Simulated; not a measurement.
**V_As in Li3As (P6_3/mmc): charge-transition levels and formation energies**

Aim: at which Fermi levels does V_As in Li3As (P6_3/mmc) change its charge? The model is a cell of 72 host atoms with 1 As taken out.

Calculated with an electronic-structure code; place-levels on PBEsol runs: charge-transition levels and formation energies with image-charge correction and potential alignment at the atomic sites.

### Step 1. Starting point

The cell holds 71 atoms: 54 Li and 17 As. Its edges and angles: a = 12.987 Å, b = 12.987 Å, c = 7.729 Å, α = 90.0°, β = 90.0°, γ = 120.0°. It derives from Li3As (space group P6_3/mmc). Nearest the centre at fractional (0.556, 0.444, 0.750): Li57 at 2.50 Å, Li34 at 2.50 Å, Li65 at 2.50 Å, Li37 at 2.59 Å, Li36 at 2.59 Å, Li27 at 2.81 Å, Li30 at 2.81 Å, Li58 at 2.81 Å.

The host's dielectric constants go in as inputs: (7.53, 7.53, 7.64) for the electrons alone, (12.05, 12.05, 12.19) with the ions, computed on the host (DFPT, PBEsol).

The cell's shortest repeat is 7.7 Å.

### Step 2. The runs of each charge state

Levels follow from differences of total energies between charge states, each relaxed by itself.

Each atom starts 0.05 Å or so off its site in a random direction: a symmetric start keeps its symmetry, and would miss off-centre moves and Jahn–Teller distortions. Forces are taken at one point at (¼, ¼, ¼). The cell holds 1 electron fewer than the neutral one, with a uniform background that keeps it neutral on the whole.

One state's input; the others differ in charge, spin, start and seed, and in occupations where the table says so.

Input file qp1.relax/input.yaml:

```yaml
crystal:
  lattice:
    - [12.98709763, -9.0e-08, 0.0]
    - [-6.49354874, 11.24715651, 0.0]
    - [0.0, 0.0, 7.72919094]
  atoms:
    - { symbol: Li, position: [0.0, 0.0, 0.25] }
    - { symbol: Li, position: [0.0, 0.0, 0.75] }
[... 5 atom lines left out ...]
    - { symbol: As, position: [0.22222222, 0.11111111, 0.75] }
[... 7 atom lines left out ...]
    - { symbol: As, position: [0.22222222, 0.44444444, 0.75] }
[... 10 atom lines left out ...]
    - { symbol: Li, position: [0.44444444, 0.22222222, 0.58463474] }
[... 2 atom lines left out ...]
    - { symbol: Li, position: [0.44444444, 0.22222222, 0.91536526] }
    - { symbol: As, position: [0.44444444, 0.22222222, 0.25] }
    - { symbol: As, position: [0.55555556, 0.11111111, 0.75] }
[... 1 atom line left out ...]
    - { symbol: Li, position: [0.33333333, 0.33333333, 0.75] }
    - { symbol: Li, position: [0.44444444, 0.55555556, 0.58463474] }
    - { symbol: Li, position: [0.55555556, 0.44444444, 0.08463474] }
    - { symbol: Li, position: [0.55555556, 0.44444444, 0.41536526] }
    - { symbol: Li, position: [0.44444444, 0.55555556, 0.91536526] }
[... 8 atom lines left out ...]
    - { symbol: As, position: [0.55555556, 0.77777778, 0.75] }
[... 8 atom lines left out ...]
    - { symbol: Li, position: [0.66666667, 0.33333333, 0.25] }
    - { symbol: Li, position: [0.66666667, 0.33333333, 0.75] }
    - { symbol: Li, position: [0.77777778, 0.55555556, 0.58463474] }
[... 2 atom lines left out ...]
    - { symbol: Li, position: [0.77777778, 0.55555556, 0.91536526] }
    - { symbol: As, position: [0.77777778, 0.55555556, 0.25] }
    - { symbol: As, position: [0.88888889, 0.44444444, 0.75] }
[... 1 atom line left out ...]
    - { symbol: Li, position: [0.66666667, 0.66666667, 0.75] }
[... 5 atom lines left out ...]
    - { symbol: As, position: [0.88888889, 0.77777778, 0.75] }
  host:
    repeats: [3, 3, 1]
    atoms:
      - { symbol: Li, position: [0.0, 0.0, 0.25] }
      - { symbol: Li, position: [0.0, 0.0, 0.75] }
      # ... 6 more atoms of the perfect host
total_charge: 1
basis:
  ecutwfc: 420
  xc_grid: 2
hamiltonian:
  xc: pbesol
kpoints:
  mp_grid: { grid: [1, 1, 1], shift: [0.25, 0.25, 0.25] }
scf:
  occupations: { method: fixed }
  max_iter: 60
output:
  forces: true
  charged_corrections:
    epsilon: [7.53, 7.53, 7.64]
    static_epsilon: [12.05, 12.05, 12.19]
    defect_position: [0.555556, 0.444444, 0.75]
relax:
  f_tol: 0.02
  max_steps: 80
  random_displacement: { amplitude: 0.05, seed: 8638 }
checkpoint:
  write: "../qp1.relax.run"
  compress: false
  write_wavefunctions: true
  write_every: 100000
```

Launch:

```bash
dft run input.yaml --threads 4 --pin off --max-ram 6594MiB --backend cpu --events-out ev --progress --plain --runs-dir out
```

The run of this state that the levels use, under PBEsol:

Input file qp1.point/input.yaml:

```yaml
crystal:
  checkpoint: "../qp1.relax.run"
  host: checkpoint
total_charge: 1
basis:
  ecutwfc: 420
  xc_grid: 2
hamiltonian:
  xc: pbesol
kpoints:
  mp_grid: { grid: [1, 1, 1], shift: [0.25, 0.25, 0.25] }
scf:
  occupations: { method: fixed }
  max_iter: 60
output:
  forces: true
  eigenvalues: true
  charged_corrections:
    epsilon: [7.53, 7.53, 7.64]
    static_epsilon: [12.05, 12.05, 12.19]
    defect_position: [0.555556, 0.444444, 0.75]
  eigenstates: { localisation: true }
  populations: true
  band_densities: [{ bands: [v1, v1] }, { bands: [c1, c1] }]
  write_density: true
  write_potential: true
  volumetric_format: npy
  elf: true
checkpoint:
  read: "../qp1.relax.run"
  write: "../qp1.point.run"
  compress: false
  write_wavefunctions: false
  write_every: 100000
```

Relaxations under PBEsol at one point at (¼, ¼, ¼); times on 4 threads of Arm Neoverse V2, shared host:

```tsv
charge	moment (μB)	occupations	outcome	steps	largest displacement against the far atoms (Å)	time
0	1	fixed	converged	5	0.26	2.6 min
+1	0	fixed	converged	4	0.27	54 s
+2	1	fixed	converged	6	0.37	2.8 min
+3	0	fixed	converged	15	0.69	2.8 min
```

Single points under PBEsol at one point at (¼, ¼, ¼); times on 4 threads of Arm Neoverse V2, shared host:

```tsv
charge	moment (μB)	occupations	outcome	time
0	1	fixed	converged	38 s
+1	0	fixed	converged	16 s
+2	1	fixed	converged	40 s
+3	0	fixed	converged	16 s
```

Distances (Å) from the ideal centre to the nearest atoms after relaxation with PBEsol:

```tsv
charge	moment (μB)	1.	2.	3.	4.	5.	6.
0	1	Li 2.29	Li 2.30	Li 2.31	Li 2.56	Li 2.58	Li 3.01
+1	0	Li 2.36	Li 2.37	Li 2.37	Li 2.57	Li 2.57	Li 3.02
+2	1	Li 2.48	Li 2.49	Li 2.49	Li 2.62	Li 2.64	Li 3.13
+3	0	Li 2.68	Li 2.69	Li 2.70	Li 2.71	Li 2.74	Li 3.00
```

### Step 3. place-levels, PBEsol

A charged cell interacts with its images and the background, and its potential has another zero than the host's. place-levels removes the first by a point-charge model, screened by the static dielectric constant since the ions have relaxed around the charge, and the second by comparing potentials at atoms far from the defect.

The host is a run of the defect-free crystal in the same cutoffs, grids and k-points, so that basis and sampling errors cancel in part in the differences. The host is run in a cell of 8 atoms on a matching mesh. Its band edges are searched through the zone by a band path, so the gap is smaller than, or equal to, that on the mesh. Chemical potentials are energies per atom of As (grey arsenic (A7)), run with the same functional and cutoff.

Input file levels.point.yaml:

```yaml
host:
  run: host.point.run
states: [q0_M1.point.run, qp1.point.run, qp2_M1.point.run, qp3.point.run]
geometry_from:
  q0_M1.point.run: q0_M1.relax.run
  qp1.point.run: qp1.relax.run
  qp2_M1.point.run: qp2_M1.relax.run
  qp3.point.run: qp3.relax.run
  host.point.run: host.relax.run
chemical_potentials:
  As:
    energy: -4813.023712
    dataset: <sha256 of the dataset>
```

Launch:

```bash
dft place-levels levels.point.yaml -- --threads 4 --pin off --max-ram 6594MiB
```

Output:

```text
[... repeated set-up lines and file paths are left out, and long positions are rounded to six places ...]
(+3/+2) 0.000 eV above the valence edge (-0.901 eV without the band-filling correction), 0.554 eV under the conduction edge; not on the lower envelope
(+2/+1) 0.244 eV beneath the valence edge (-0.360 eV without the band-filling correction), in the valence band; not on the lower envelope
(+1/0) 0.612 eV above the valence edge (+0.911 eV without the band-filling correction), in the conduction band
(+3/+1) 0.122 eV beneath the valence edge (-0.630 eV without the band-filling correction), in the valence band: charges between them are lowest nowhere
formation energy of charge +3: +3.186 eV with the Fermi level at the valence edge
formation energy of charge +2: +3.186 eV with the Fermi level at the valence edge
formation energy of charge +1: +2.942 eV with the Fermi level at the valence edge
formation energy of charge 0: +3.554 eV with the Fermi level at the valence edge
  edges by pbesol, gap 0.554 eV; the host is sampled to repeats of 15.11 Å
  the defect's cells are sampled to repeats of 15.11 Å, like sampling
  charge +3: -92844.4296 eV with its correction of +0.888 eV, at epsilon [12.05, 12.05, 12.19], aligned at sites: -0.1605 eV, mean over 60 atomic sites at or beyond 3.86 Å from the host's site at [0.5556, 0.4444, 0.7500] by the defect at [0.5556, 0.4444, [...]
  charge +2: -92840.8979 eV with its correction of +0.246 eV, at epsilon [12.05, 12.05, 12.19], aligned at sites: -0.1813 eV, mean over 60 atomic sites at or beyond 3.86 Å from the host's site at [0.5556, 0.4444, 0.7500] by the defect at [0.5556, 0.4444, [...]
  charge +1: -92836.8249 eV with its correction of -0.093 eV, at epsilon [12.05, 12.05, 12.19], aligned at sites: -0.2456 eV, mean over 60 atomic sites at or beyond 3.86 Å from the host's site at [0.5556, 0.4444, 0.7500] by the defect at [0.5556, 0.4444, [...]
  charge 0: +0.000 eV for its dipole among its images, +0.000 omitted
  of states[3] (qp3.point.run): how wide its charge is, is not read beside other atoms or cores, and a band state would take no correction. [...]
  of states[2] (qp2_M1.point.run): how wide its charge is, is not read beside other atoms or cores, and a band state would take no correction. [...]
  of states[1] (qp1.point.run): how wide its charge is, is not read beside other atoms or cores, and a band state would take no correction. [...]
  of states[0] (q0_M1.point.run): a band-filling correction moves a carrier to the host's band edge, which changes its energy by -0.298 eV
```

Run time: 0.26 s. Hardware: 4 threads of Arm Neoverse V2, shared host.

Levels between the charges placed, in eV above the valence top:

```tsv
	gap (eV)	(+3/+2)	(+2/+1)	(+1/0)
PBEsol	0.55	0.00	-0.24	0.61
```

Corrections by state:

```tsv
charge	moment (μB)	image terms and alignment (eV)	band filling (eV)	ε used	over the lowest of its charge, as the program ranks them, band filling apart (eV)
+3	0.0	0.888	-1.017	principal values (12.05, 12.05, 12.19)	0.000
+2	1.0	0.246	-0.116	principal values (12.05, 12.05, 12.19)	0.000
+1	0.0	-0.093	-	principal values (12.05, 12.05, 12.19)	0.000
0	1.0	0.000	-0.298	-	0.000
```

From the program's caveats on the states, each cut to its opening words:

- charge +3, +2 (1 μB), +1: how wide its charge is, is not read beside other atoms or cores, and a band state would take no correction
- charge +3: a band-filling correction moves a carrier to the host's band edge, which changes its energy by -1.017 eV
- charge +3: its alignment with the host at atomic sites is doubtful: the mean over the far sites moves by +0.0804 eV from their farther parts to their nearer, more than [...]
- charge +3: the far atoms show a dipole or second moment of the defect's charge, for which the correction takes or leaves out 0.196 eV: further moments aren't read, and [...]
- charge +2 (1 μB): a band-filling correction moves a carrier to the host's band edge, which changes its energy by -0.116 eV
- charge +2 (1 μB): its alignment with the host at atomic sites is doubtful: the mean over the far sites moves by +0.0546 eV from their farther parts to their nearer, more than [...]
- charge +2 (1 μB): the far atoms show a dipole or second moment of the defect's charge, for which the correction takes or leaves out 0.101 eV: further moments aren't read, and [...]
- charge 0 (1 μB): a band-filling correction moves a carrier to the host's band edge, which changes its energy by -0.298 eV

The host's formation energy from the elements is -0.724 eV per atom; it sets how far the chemical potentials can move.

Formation energies (eV), As-rich (Δμ(As) = 0.00 eV, Δμ(Li) = -0.97 eV):

```tsv
charge	Fermi level at the valence top	at the conduction bottom
+3	3.19	4.85
+2	3.19	4.29
+1	2.94	3.50
0	3.55	3.55
```

Formation energies (eV), Li-rich (Δμ(Li) = 0.00 eV, Δμ(As) = -2.90 eV):

```tsv
charge	Fermi level at the valence top	at the conduction bottom
+3	0.29	1.95
+2	0.29	1.40
+1	0.05	0.60
0	0.66	0.66
```

### Step 4. Outcome

* gap of the host: 0.55 eV (PBEsol)
* level (plus 3/plus 2): 0.00 eV above the valence top, not a change between lowest states (-0.90 eV above the valence top without the band-filling term)
* level (plus 2/plus 1): 0.24 eV below the valence top, not a change between lowest states (-0.36 eV above the valence top without the band-filling term)
* level (plus 1/0): 0.61 eV above the valence top, past the conduction bottom (0.91 eV above the valence top without the band-filling term)
* lowest of the charges placed, just above the valence top (0.02 eV): +1
* lowest of the charges placed, just below the conduction bottom (0.02 eV): +1
* lowest formation energy at mid-gap of the charges run, As-rich: 3.22 eV
* lowest formation energy at mid-gap of the charges run, Li-rich: 0.32 eV

In words: Of the charges placed (0, +1, +2 and +3), +1 is the lowest from 0.02 eV above the valence top to 0.02 eV below the conduction bottom, a gap of 0.55 eV. Charges below 0 were not placed, so these runs say nothing of levels that involve them. States placed: +3 at 0 μB; +2 at 1 μB; +1 at 0 μB; 0 at 1 μB. Other spin states or structures, where not listed, weren't placed. The program finds carriers beyond a band edge of the host and adds a band-filling term at charge 0 (-0.30 eV), +2 (-0.12 eV) and +3 (-1.02 eV); steps to such a charge show no bound level, and a defect level inside a band would be read the same way. Charge +3 ran without spin polarisation alone, with filled and empty levels under 1 eV apart; a triplet, if lower, would move its levels. The program doubts the alignment of potentials for at least one state, a sign that the cell is small. Keep in mind: one k-point off the zone centre stands for the whole zone; the images are only 7.7 Å apart; PBEsol makes the gap too small and tends to spread out bound carriers.

[Logs are printed without paths, hosts, clocks, repeated set-up lines and the standing remarks that a program may print on its own settings, such as how far it seeks lower states.]

[Hosts, paths, dates, database ids (printed as entryN), source tags and the programs' standing remarks are cut or masked in the printed files.]

[Where a table of states has a column of steps, it counts the stored structures, which are thinned; the runs took as many ionic steps or more.]

[A defect's name tells the site on which it was built; relaxed atoms can leave that site.]

[For some hosts the program warned that the k-mesh of the response run may be too coarse for force constants and the static dielectric constant; such warnings are not shown here.]
